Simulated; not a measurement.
**RuF3: parallel and opposed starts**

Wanted: the moments of RuF3 and the energy of each order that was tried.

Calculated with an electronic-structure code; PBEsol with U = 2 eV on Ru d; plane-wave spin-polarised DFT, collinear, default PAW files, self-consistent single point.

### Step 1. Starting point

The structure is triclinic, space group P-1 (No. 2). The conventional cell has a = 4.912 Å, b = 4.979 Å, c = 5.387 Å, α = 90.28°, β = 117.08°, γ = 119.48°. Nearest to Ru lie 6 F at 1.98 to 2.02 Å. Nearest to F lie 2 Ru at 1.98 to 2.02 Å. Nearest to F lie 2 Ru at 1.99 Å. Farther neighbours and most contacts between anions are not listed.

As a file:

```cif
data_structure
_symmetry_space_group_name_H-M 'P-1'
_symmetry_Int_Tables_number 2
_cell_length_a 4.9120
_cell_length_b 4.9791
_cell_length_c 5.3866
_cell_angle_alpha 90.277
_cell_angle_beta 117.085
_cell_angle_gamma 119.475
_cell_volume 97.56
loop_
_atom_site_label
_atom_site_type_symbol
_atom_site_symmetry_multiplicity
_atom_site_Wyckoff_symbol
_atom_site_fract_x
_atom_site_fract_y
_atom_site_fract_z
_atom_site_occupancy
Ru1 Ru 1 g 0.00000 0.50000 0.50000 1
Ru2 Ru 1 a 0.00000 0.00000 0.00000 1
F1 F 2 i 0.50288 0.91160 0.75113 1
F2 F 2 i 0.84038 0.58719 0.75010 1
F3 F 2 i 0.84569 0.75174 0.25126 1
```

### Step 2. Start 1: ferro ++

The density is converged from the given moments; the state reached depends on that start.

All moments start parallel, the simplest order.

Contents of input.yaml:

```yaml
crystal:
  lattice:
    - [4.9119991461, 0.0, 0.0]
    - [-2.4499818195, 4.3346770689, 0.0]
    - [-2.4525490533, -1.4161098083, 4.5819975336]
  atoms:
    - { symbol: Ru, position: [0.0, 0.5, 0.5], spin: 2.0 }
    - { symbol: Ru, position: [0.0, 0.0, 0.0], spin: 2.0 }
    - { symbol: F, position: [0.50287541, 0.91160222, 0.75113248] }
    - { symbol: F, position: [0.84037814, 0.58719313, 0.75009728] }
    - { symbol: F, position: [0.84569284, 0.75173705, 0.25125504] }
    - { symbol: F, position: [0.15962186, 0.41280687, 0.24990272] }
    - { symbol: F, position: [0.49712459, 0.08839778, 0.24886752] }
    - { symbol: F, position: [0.15430716, 0.24826295, 0.74874496] }
magnetization:
  spin_polarized: true
kpoints:
  mp_grid: { grid: [8, 8, 6] }
hamiltonian:
  xc: pbesol
  hubbard:
    sites: [{ species: Ru, l: d, u_eff: 2.0 }]
    projectors: ortho-atomic
scf:
  occupations: { method: fermi_dirac, width: 0.1 }
checkpoint:
  write: ground.run
  compress: false
  write_wavefunctions: false
  write_every: 100000
output:
  write_density: true
  write_potential: true
  elf: true
  volumetric_format: npy
```

Launch:

```console
$ dft run input.yaml --threads 4 --pin off --max-ram 8192MiB --backend cpu --events-out ev --progress --plain --runs-dir out
```

Numbers of over 12 decimals in the logs are rounded to 6 here.

Output:

```text
Engine: dft, aarch64-unknown-linux-gnu
Pseudopotentials: kind: paw
Pseudopotential: Ru, paw, valence charge 16, recommended cutoff 420 eV (normal), Ru.paw
Pseudopotential: F, paw, valence charge 7, recommended cutoff 420 eV (normal), F.paw
Functional definition: PBEsol
  exchange = pbesol_x
  correlation = pbesol_c
Crystal: 8 atoms, lattice volume = 97.560 Å³
Basis set: ecut = 420 eV, 1887 PW (Γ)
Bands: 47, of which v1, the nominal top of the filled ones, is band 37 counted from 1 (36 counted from 0)
Symmetry: 2 space group operations
Space group: P-1 (ITA 2), of the structure as read, at distance tolerance 4.6e-5 Å
Magnetic group: BNS 2.4 (UNI 4), of the structure as read, at distance tolerance 4.6e-5 Å
k-points: 196 of 384
Non-local potential: Ru, projectors of the file, l = 0: 3, l = 1: 2, l = 2: 2, l = 3: 1
Non-local potential: F, projectors of the file, l = 0: 2, l = 1: 2, l = 2: 1
PAW form: soft (Blöchl's): semilocal exchange-correlation on the pseudo side does not see the compensation charge
PAW frozen core: Ru, regenerated for the run's functional, and the local potential with it (the file was generated under x = pbe(κ = 0.804, μ = 0.219515), c = pbe(β = 0.066725))
PAW frozen core: F, regenerated for the run's functional, and the local potential with it (the file was generated under x = pbe(κ = 0.804, μ = 0.219515), c = pbe(β = 0.066725))
PAW one-centre angular grid: Ru, 590 points (default); XC on 64 Gauss nodes
PAW one-centre angular grid: F, 110 points (default); XC on 64 Gauss nodes
Initial density: superposition of atomic densities (chi_scale 0.1, normalization cell, long waves kept (reshape's long-wave potential 0.02 eV rms))
Starting moments: Σ|m| = 4 μB on 2 of 8 sites
Initial wavefunctions: pseudopotential atomic-orbital guess
Functional: x = pbesol(κ = 0.804, μ = 0.123457), c = pbesol(β = 0.046)
SCF iter   1: F=—  HF=-16430.602939 eV  |F-HF|=—  |Δ(HF+E_count)|=         —  Δρ=1.15e-1 (↑7.59e-2 ↓1.15e-1)  dr2=2.56e1  dr2_m=1.57e0  M=2.027 μB ∫|m|=2.369 μB  β_m=0.30  ethr=3.10e-3  ⟨swp⟩=5.9  Hψ=68425  notcnv=0  defer=145
preconditioner: auto → Kerker (q_TF=auto, 2.605 Å⁻¹)  [metal: Δε(μ)=0.006 eV  Ē_g=13.640 eV  σ=0.100 eV  W_gap=0.01  n_scr=26 (ndim 8)  ℏωp=28.6 eV  f_vac=0.065  D(μ)=3.81/eV (n_scr^D=26)]
spin=Collinear: Kerker preconditioning applied to the charge; magnetization (m = ρ↑ − ρ↓) channel mixes plain (no charge-response kernel on spin).
SCF iter   2: F=—  HF=-16427.159184 eV  |F-HF|=—  |Δ(HF+E_count)|=    3.44e0  Δρ=5.24e-2 (↑4.32e-2 ↓5.24e-2)  dr2=2.54e0  dr2_m=7.93e-1  M=2.007 μB ∫|m|=2.237 μB  β_m=0.30  ethr=3.10e-3  ⟨swp⟩=2.8  Hψ=38435  notcnv=0  defer=579
SCF iter   3: F=—  HF=-16427.464160 eV  |F-HF|=—  |Δ(HF+E_count)|=   3.05e-1  Δρ=3.41e-2 (↑3.41e-2 ↓3.13e-2)  dr2=6.00e-1  dr2_m=4.59e-1  M=2.000 μB ∫|m|=2.160 μB  β_m=0.30  ethr=3.10e-3  ⟨swp⟩=2.0  Hψ=24923  notcnv=0  defer=572
SCF iter   4: F=—  HF=-16427.891587 eV  |F-HF|=—  |Δ(HF+E_count)|=   4.27e-1  Δρ=2.11e-2 (↑2.11e-2 ↓1.40e-2)  dr2=1.11e-1  dr2_m=2.51e-1  M=2.000 μB ∫|m|=2.114 μB  β_m=0.30  ethr=8.11e-4  ⟨swp⟩=2.1  Hψ=35770  notcnv=0  defer=574
SCF iter   5: F=—  HF=-16428.106606 eV  |F-HF|=—  |Δ(HF+E_count)|=   2.15e-1  Δρ=1.40e-2 (↑1.40e-2 ↓1.38e-2)  dr2=4.35e-2  dr2_m=1.56e-1  M=1.999 μB ∫|m|=2.090 μB  β_m=0.30  ethr=1.50e-4  ⟨swp⟩=2.0  Hψ=28292  notcnv=0  defer=574
SCF iter   6: F=—  HF=-16428.244419 eV  |F-HF|=—  |Δ(HF+E_count)|=   1.38e-1  Δρ=1.35e-2 (↑7.98e-3 ↓1.35e-2)  dr2=3.08e-2  dr2_m=9.95e-2  M=1.999 μB ∫|m|=2.074 μB  β_m=0.30  ethr=5.88e-5  ⟨swp⟩=2.0  Hψ=33498  notcnv=0  defer=574
Mixer restart at iter 6: flushing history
spin-set hold released at iteration 6 (site moments contracting): the magnetisation degrees of freedom join the quasi-Newton model from the next iteration; the mixer history was flushed
SCF iter   7: F=—  HF=-16428.328700 eV  |F-HF|=—  |Δ(HF+E_count)|=   8.43e-2  Δρ=1.21e-2 (↑6.77e-3 ↓1.21e-2)  dr2=2.26e-2  dr2_m=7.22e-2  M=1.998 μB ∫|m|=2.063 μB  β_m=0.65  ethr=4.16e-5  ⟨swp⟩=1.5  Hψ=26793  notcnv=0  defer=593
SCF iter   8: F=—  HF=-16428.517656 eV  |F-HF|=—  |Δ(HF+E_count)|=   1.89e-1  Δρ=1.00e-2 (↑1.69e-3 ↓1.00e-2)  dr2=2.94e-2  dr2_m=2.50e-2  M=1.998 μB ∫|m|=2.048 μB  β_m=0.82  ethr=3.06e-5  ⟨swp⟩=2.0  Hψ=34320  notcnv=0  defer=602
SCF iter   9: F=—  HF=-16428.587759 eV  |F-HF|=—  |Δ(HF+E_count)|=   7.01e-2  Δρ=4.88e-3 (↑1.94e-3 ↓4.88e-3)  dr2=2.39e-2  dr2_m=3.91e-3  M=1.999 μB ∫|m|=2.057 μB  β_m=0.91  ethr=3.06e-5  ⟨swp⟩=2.0  Hψ=36856  notcnv=0  defer=685
[...]
SCF 1 converged in 22 iterations: F = -16428.592812 eV  dr2 = 4.32e-8
  greatest PAW one-centre occupation: 0.999 electrons in one spin orbital (limit 2), on the Ru atom at site 0 (counted from 0), in its partial waves of l = 0
Initial density: read from a saved state, or passed on in memory by an earlier SCF of this step, an earlier step, the calling program or the single point that the run made first
Starting moments: Σ|m| = 4 μB on 2 of 8 sites; this step starts from the density that it was given
SCF iter   1: F=—  HF=-16428.463519 eV  |F-HF|=—  |Δ(HF+E_count)|=         —  Δρ=2.97e-2 (↑1.06e-5 ↓2.97e-2)  dr2=2.58e-1  dr2_m=1.97e-1  M=2.000 μB ∫|m|=2.070 μB  ethr=1.35e-6  ⟨swp⟩=1.0  Hψ=122245  notcnv=0
preconditioner: auto → Resta (q_TF=auto, 2.605 Å⁻¹)  ε∞=4.8  [insulator: Δε(μ)=0.745 eV  Ē_g=14.615 eV  σ=0.100 eV  W_gap=0.93  n_scr=26 (ndim 8)  ℏωp=28.6 eV  f_vac=0.119  D(μ)=0.05/eV (n_scr^D=0)  ε∞_Penn≈4.8]
spin=Collinear: Resta preconditioning applied to the charge; magnetization (m = ρ↑ − ρ↓) channel mixes plain (no charge-response kernel on spin).
SCF iter   2: F=—  HF=-16428.592788 eV  |F-HF|=—  |Δ(HF+E_count)|=         —  Δρ=4.19e-4 (↑2.75e-4 ↓4.19e-4)  dr2=2.35e-4  dr2_m=2.34e-5  M=1.999 μB ∫|m|=2.065 μB  ethr=1.35e-6  ⟨swp⟩=1.0  Hψ=64451  notcnv=0
SCF iter   3: F=—  HF=-16428.592812 eV  |F-HF|=—  |Δ(HF+E_count)|=   2.44e-5  Δρ=1.09e-5 (↑8.97e-6 ↓1.09e-5)  dr2=1.38e-7  dr2_m=3.56e-8  M=1.999 μB ∫|m|=2.066 μB  ethr=3.18e-7  ⟨swp⟩=1.0  Hψ=38416  notcnv=0
SCF iter   4: F=-16428.592812 eV  HF=-16428.592812 eV  |F-HF|=2.77e-9  |Δ(HF+E_count)|=   1.47e-7  Δρ=1.46e-6 (↑1.29e-6 ↓1.46e-6)  dr2=3.72e-9  dr2_m=2.21e-10  M=1.999 μB ∫|m|=2.066 μB  ethr=1.35e-10  ⟨swp⟩=1.0  Hψ=53723  notcnv=0
SCF iter   5: F=-16428.592812 eV  HF=-16428.592812 eV  |F-HF|=2.70e-9  |Δ(HF+E_count)|=  2.55e-11  Δρ=1.44e-6 (↑1.28e-6 ↓1.44e-6)  dr2=3.63e-9  dr2_m=2.23e-10  M=1.999 μB ∫|m|=2.066 μB  ethr=5.03e-12  ⟨swp⟩=1.3  Hψ=66730  notcnv=0
SCF 2 converged in 5 iterations: F = -16428.592812 eV  dr2 = 3.63e-9
an SCF from another whole filling of 2 corrected shells (4 electrons), with the run's symmetry operations kept, reached no lower state that the run goes on to. This is no proof of a minimum. Whole fillings of corrected shells: 1 of 1 tried, 0 with no close
Initial wavefunctions: those read from a saved state, or passed on in memory by an earlier step or the calling program
iter 1 solved again at ethr=5.81e-11 eV; its pass at ethr=1.35e-6 eV (dr2=4.30e-8 eV) is discarded
SCF iter   1: F=—  HF=-16428.592812 eV  |F-HF|=—  |Δ(HF+E_count)|=         —  Δρ=3.84e-6 (↑3.50e-6 ↓3.84e-6)  dr2=4.33e-8  dr2_m=1.26e-9  M=1.999 μB ∫|m|=2.066 μB  ethr=5.81e-11  ⟨swp⟩=1.0  Hψ=76830  notcnv=0
preconditioner: auto → Resta (q_TF=auto, 2.605 Å⁻¹)  ε∞=4.9  [insulator: Δε(μ)=0.579 eV  Ē_g=14.585 eV  σ=0.100 eV  W_gap=0.87  n_scr=26 (ndim 8)  ℏωp=28.6 eV  f_vac=0.119  D(μ)=0.15/eV (n_scr^D=0)  ε∞_Penn≈4.9]
spin=Collinear: Resta preconditioning applied to the charge; magnetization (m = ρ↑ − ρ↓) channel mixes plain (no charge-response kernel on spin).
SCF iter   2: F=—  HF=-16428.592817 eV  |F-HF|=—  |Δ(HF+E_count)|=   5.16e-6  Δρ=1.76e-4 (↑1.17e-4 ↓1.76e-4)  dr2=6.08e-5  dr2_m=1.87e-6  M=1.999 μB ∫|m|=2.066 μB  ethr=1.35e-6  ⟨swp⟩=1.0  Hψ=54327  notcnv=0
SCF iter   3: F=—  HF=-16428.592809 eV  |F-HF|=—  |Δ(HF+E_count)|=   8.88e-6  Δρ=3.82e-5 (↑1.17e-5 ↓3.82e-5)  dr2=8.90e-7  dr2_m=3.04e-7  M=1.999 μB ∫|m|=2.066 μB  ethr=9.75e-8  ⟨swp⟩=1.0  Hψ=38416  notcnv=0
SCF iter   4: F=-16428.592812 eV  HF=-16428.592812 eV  |F-HF|=7.72e-9  |Δ(HF+E_count)|=   3.73e-6  Δρ=1.93e-6 (↑1.21e-6 ↓1.93e-6)  dr2=9.77e-9  dr2_m=8.09e-10  M=1.999 μB ∫|m|=2.066 μB  ethr=1.35e-10  ⟨swp⟩=1.0  Hψ=38416  notcnv=0
an SCF along what the orbitals of the run's state read of its open shells (or to have them read: on a GPU, or by another smearing), with the run's symmetry operations kept, reached no lower state that the run goes on to. This is no proof of a minimum
SCF converged after 22 iterations
Magnetization: 1.9991 μB (37.9995 up, 36.0005 down)
Absolute magnetization: 2.0658 μB (∫|ρ↑−ρ↓|, with the PAW one-centre terms)
Spin contamination: 0.0064 ħ² per cell (⟨S²⟩ above its minimum at these occupations)
Per-site moments (μB) at R_I (Å): [(0.623503, 0.815590), (0.623461, 0.815592), (0.036088, 0.815592), (0.036304, 0.815590), (0.043206, 0.821123), (0.036304, 0.815590), (0.036088, 0.815592), (0.043206, 0.821123)]
Free energy (F): -16428.592812 eV
Harris-Foulkes:  -16428.592812 eV  (|F-HF|=1.72e-8)
Internal energy: -16428.584198 eV  (E = F + TS)
E sigma→0 (E₀):  -16428.588505 eV
Entropy (-TS):   -0.008614 eV (-1.077 meV/atom)
Fermi energy:    7.629664 eV
--- Per-component energies (eV) ---
  E_band       = -750.282455
  E_kinetic    = 2249.082076
  E_local      = -7597.175159  (includes V_loc(G=0)·N_el)
  E_nonlocal   = 1141.390241
  E_hartree    = 2687.839090
  E_xc         = -839.570351
  E_vxc        = -1071.060776  (∫ρ·V_xc dr)
  E_hubbard    = 2.233190  (on-site DFT+U / exact-exchange correction)
  E_vhub       = -8.111291  (the Hubbard potential's part of the band-sum identity)
  E_paw        = -7961.842661  (= ΣΔE_a)
  E_vpaw       = -840.099755  (= ΣTr[D̂ρ^β])
  E_aug_tail   = 0.012212  (compensation charges beyond the density's cutoff)
  E_ewald      = -6111.314085
  E_core_change = 0.761248  (= ΣΔE_core)
  E_smearing   = -0.008614  (= −TS)
  E_closure    = -0.000000  (closes the sum)
  Σ components = -16428.592812   (vs F -16428.592812, Δ=0.00e0)
--- Band table (eV; the first three rows and the last of 392) ---
  k-point 0 ↑: bands = [... 33 lower, 5.4154, 5.5625, 6.5951, 6.7240, 6.7741, 9.0750, 9.1590, 11.2467, ... 6 higher]
  k-point 1 ↑: bands = [... 33 lower, 5.6520, 5.7985, 6.6851, 6.6885, 6.7913, 9.1313, 9.2213, 11.0555, ... 6 higher]
  k-point 2 ↑: bands = [... 33 lower, 6.0387, 6.2605, 6.5071, 6.7823, 6.8417, 9.3846, 9.4806, 10.5498, ... 6 higher]
  k-point 195 ↓: bands = [... 33 lower, 6.5541, 6.6427, 7.0086, 8.2926, 8.4916, 9.4173, 10.0030, 10.5047, ... 6 higher]
Occupation matrices written to <dir>
```

The job ended after 6.7 min (4 threads of Arm Neoverse V1, shared host; peak memory 5.2 GiB).

Site moment by atom:

```tsv
atom	site moment (μB)
Ru1	0.624
Ru2	0.623
F3	0.036
F4	0.036
F5	0.043
F6	0.036
F7	0.036
F8	0.043
```

The run ends ferromagnetic, with moments up to 0.624 μB.

Spin density in the ab plane at fractional z = 0.249, with atoms of F within 0.2 Å of it.

Ten even steps from '_' (-0.01 e/Å³) to '@' (0.10 e/Å³), each cell a mean:
```
..----..____________________
__..__________________....__
____________________..==++..
____________________--%%==__
____________________::::____
..______________________..::
..__..________________::++++
..--**--..__________::##@@++
__..++==____________--##**::
____....__________..::--..__
____......__________________
__..==++::____..::..________
..++@@##::__==##::__________
..**%%==__..--..____________
```
Columns run along a (4.9 Å), rows up along b (5.0 Å). Atoms in or near the plane, at fractional coordinates: F at (0.85, 0.75), F at (0.16, 0.41), F at (0.50, 0.09).

Valence density in the ab plane at fractional z = 0.249, with atoms of F within 0.2 Å of it. It is the smooth field of the valence electrons, not physical close to the nuclei.

Ten even steps from '0' (0 e/Å³) to '9' (11 e/Å³), each cell a mean:
```
00000110000000
00000000000122
00000000001584
00000000003882
00000000002420
00000000000000
01331000000000
04971000000000
16840000000000
13200000000000
00000001100000
00000036410000
00000279400000
00000265100000
```
Columns run along a (4.9 Å), rows up along b (5.0 Å). Atoms in or near the plane, at fractional coordinates: F at (0.85, 0.75), F at (0.16, 0.41), F at (0.50, 0.09).

ELF in the ab plane at fractional z = 0.249, with atoms of F within 0.2 Å of it. It is the smooth field of the valence electrons, not physical close to the nuclei.

Values, 14 rows by 14 columns, each cell a mean:
```
0.37 0.17 0.08 0.13 0.49 0.77 0.82 0.76 0.46 0.06 0.06 0.27 0.45 0.50
0.64 0.25 0.06 0.08 0.29 0.52 0.53 0.33 0.07 0.07 0.43 0.71 0.77 0.77
0.65 0.21 0.04 0.03 0.07 0.11 0.08 0.03 0.04 0.41 0.77 0.76 0.64 0.75
0.47 0.10 0.02 0.02 0.03 0.02 0.01 0.01 0.18 0.69 0.82 0.64 0.59 0.75
0.15 0.04 0.10 0.25 0.34 0.24 0.06 0.02 0.28 0.73 0.80 0.76 0.77 0.58
0.07 0.22 0.54 0.73 0.75 0.54 0.13 0.03 0.21 0.55 0.66 0.63 0.43 0.16
0.24 0.62 0.77 0.81 0.82 0.57 0.12 0.02 0.08 0.20 0.24 0.20 0.14 0.10
0.58 0.74 0.61 0.73 0.78 0.40 0.06 0.02 0.04 0.08 0.13 0.18 0.16 0.16
0.75 0.68 0.59 0.75 0.58 0.14 0.03 0.04 0.08 0.11 0.14 0.19 0.16 0.30
0.75 0.77 0.76 0.57 0.19 0.06 0.12 0.30 0.41 0.31 0.14 0.12 0.13 0.39
0.55 0.56 0.38 0.17 0.10 0.18 0.51 0.72 0.76 0.63 0.23 0.08 0.09 0.29
0.18 0.17 0.16 0.15 0.15 0.52 0.73 0.68 0.75 0.70 0.25 0.05 0.05 0.12
0.11 0.17 0.21 0.15 0.32 0.75 0.65 0.57 0.76 0.63 0.16 0.02 0.03 0.06
0.14 0.15 0.13 0.13 0.50 0.78 0.74 0.79 0.78 0.39 0.04 0.02 0.07 0.11
```
Columns run along a (4.9 Å), rows up along b (5.0 Å). Atoms in or near the plane, at fractional coordinates: F at (0.85, 0.75), F at (0.16, 0.41), F at (0.50, 0.09).

### Step 3. Order 2, typed as antiferro +−

Now an order with opposed moments, at the same cutoff and smearing.

The shells start from the occupation matrices of the lowest run so far, in the hope that the orders share one orbital state.

Contents of input.yaml:

```yaml
crystal:
  lattice:
    - [4.9119991461, 0.0, 0.0]
    - [-2.4499818195, 4.3346770689, 0.0]
    - [-2.4525490533, -1.4161098083, 4.5819975336]
  atoms:
    - { symbol: Ru, position: [0.0, 0.5, 0.5], spin: 2.0 }
    - { symbol: Ru, position: [0.0, 0.0, 0.0], spin: -2.0 }
    - { symbol: F, position: [0.50287541, 0.91160222, 0.75113248] }
    - { symbol: F, position: [0.84037814, 0.58719313, 0.75009728] }
    - { symbol: F, position: [0.84569284, 0.75173705, 0.25125504] }
    - { symbol: F, position: [0.15962186, 0.41280687, 0.24990272] }
    - { symbol: F, position: [0.49712459, 0.08839778, 0.24886752] }
    - { symbol: F, position: [0.15430716, 0.24826295, 0.74874496] }
magnetization:
  spin_polarized: true
kpoints:
  mp_grid: { grid: [8, 8, 6] }
hamiltonian:
  xc: pbesol
  hubbard:
    occupation_matrices:
      a0_more:
        matrix:
          - [0.9903, -0.0102, -0.0048, -0.0069, 0.0059]
          - [-0.0102, 0.5609, -0.0124, -0.3148, 0.0666]
          - [-0.0048, -0.0124, 0.5376, 0.0688, 0.3133]
          - [-0.0069, -0.3148, 0.0688, 0.7313, -0.004]
          - [0.0059, 0.0666, 0.3133, -0.004, 0.7491]
      a0_less:
        matrix:
          - [0.3207, -0.1174, -0.1059, 0.1152, -0.1771]
          - [-0.1174, 0.5323, -0.0198, -0.3033, 0.0206]
          - [-0.1059, -0.0198, 0.5147, 0.0707, 0.2962]
          - [0.1152, -0.3033, 0.0707, 0.6914, 0.0379]
          - [-0.1771, 0.0206, 0.2962, 0.0379, 0.6603]
      a1_more:
        matrix:
          - [0.9903, 0.0075, -0.0096, -0.0042, -0.009]
          - [0.0075, 0.5625, 0.0081, 0.3153, 0.0665]
          - [-0.0096, 0.0081, 0.5355, 0.0658, -0.3132]
          - [-0.0042, 0.3153, 0.0658, 0.7313, -0.0008]
          - [-0.009, 0.0665, -0.3132, -0.0008, 0.7496]
      a1_less:
        matrix:
          - [0.3236, 0.1165, -0.111, 0.1111, 0.1802]
          - [0.1165, 0.5327, 0.0161, 0.3046, 0.0186]
          - [-0.111, 0.0161, 0.5127, 0.0672, -0.2944]
          - [0.1111, 0.3046, 0.0672, 0.694, -0.0414]
          - [0.1802, 0.0186, -0.2944, -0.0414, 0.6567]
    sites:
      - { site: 0, l: d, u_eff: 2.0, starting_ns: [{ spin: up, occupation_matrix: a0_more }, { spin: down, occupation_matrix: a0_less }] }
      - { site: 1, l: d, u_eff: 2.0, starting_ns: [{ spin: up, occupation_matrix: a1_less }, { spin: down, occupation_matrix: a1_more }] }
    projectors: ortho-atomic
scf:
  occupations: { method: fermi_dirac, width: 0.1 }
  lower_state_search: "off"
checkpoint:
  write: ground.run
  compress: false
  write_wavefunctions: false
  write_every: 100000
```

Output:

```text
[...]
Crystal: 8 atoms, lattice volume = 97.560 Å³
Basis set: ecut = 420 eV, 1887 PW (Γ)
Bands: 47, of which v1, the nominal top of the filled ones, is band 37 counted from 1 (36 counted from 0)
Symmetry: 2 space group operations
[...]
k-points: 196 of 384
[...]
Starting moments: Σ|m| = 4 μB on 2 of 8 sites
Starting magnetic order: compensated ferrimagnet; no operation exchanges its spin sublattices
[...]
SCF iter   1: F=—  HF=-16431.472584 eV  |F-HF|=—  |Δ(HF+E_count)|=         —  Δρ=9.48e-2 (↑9.48e-2 ↓9.48e-2)  dr2=1.91e1  dr2_m=1.99e0  M=-0.001 μB ∫|m|=2.137 μB  β_m=0.30  ethr=3.10e-3  ⟨swp⟩=5.9  Hψ=68947  notcnv=0  defer=247
[...]
SCF iter  21: F=-16428.614960 eV  HF=-16428.614960 eV  |F-HF|=2.80e-9  |Δ(HF+E_count)|=   3.77e-9  Δρ=2.18e-6 (↑1.64e-6 ↓2.18e-6)  dr2=3.12e-9  dr2_m=1.93e-9  M=-0.000 μB ∫|m|=1.933 μB  ethr=1.10e-10  ⟨swp⟩=1.0  Hψ=48915  notcnv=0
SCF 1 converged in 21 iterations: F = -16428.614960 eV  dr2 = 3.12e-9
[...]
SCF converged after 21 iterations
Magnetization: -0.0001 μB (37.0000 up, 37.0000 down)
Absolute magnetization: 1.9330 μB (∫|ρ↑−ρ↓|, with the PAW one-centre terms)
[...]
Per-site moments (μB) at R_I (Å): [(0.609320, 0.815590), (-0.609220, 0.815592), (-0.019182, 0.815592), (0.019730, 0.815590), (-0.000777761, 0.821123), (0.019730, 0.815590), (-0.019182, 0.815592), (-0.000777761, 0.821123)]
Free energy (F): -16428.614960 eV
[...]
Internal energy: -16428.610673 eV  (E = F + TS)
E sigma→0 (E₀):  -16428.612817 eV
Entropy (-TS):   -0.004287 eV (-0.536 meV/atom)
Fermi energy:    7.718664 eV
[...]
--- Specified on-site occupations, and those of the state reported ---
  electrons in the specified blocks: 12.5775 specified, 12.5770 found
  site 0 (l=d) ↓: largest change of an orbital's occupation 0.1441; electrons 2.7194 specified, 2.7238 found; spectral distance 0.0185
  site 1 (l=d) ↑: largest change of an orbital's occupation 0.1422; electrons 2.7197 specified, 2.7239 found; spectral distance 0.0187
[...]
Occupation matrices written to <dir>
```

It took 55 s on 4 threads; peak memory 1.5 GiB.

Site moment by atom:

```tsv
atom	site moment (μB)
Ru1	0.609
Ru2	-0.609
F3	-0.019
F4	0.020
F5	-0.001
F6	0.020
F7	-0.019
F8	-0.001
```

The run ends antiferromagnetic, with moments up to 0.609 μB, 2.77 meV an atom below the first run in free energy.

(Part 1 of 2 ends here.)

[Logs and program files are shortened in this print: banners, set-up blocks, solver, clock and traceback lines can be left out without a mark of their own.]

[Logs are printed without paths, hosts, clocks, repeated set-up lines and the standing remarks that a program may print on its own settings, such as how far it seeks lower states.]

[Hosts, paths, dates, database ids (printed as entryN), source tags and the programs' standing remarks are cut or masked in the printed files.]

[Where a cell is said to come from a database of computed structures, the database is the Materials Project.]
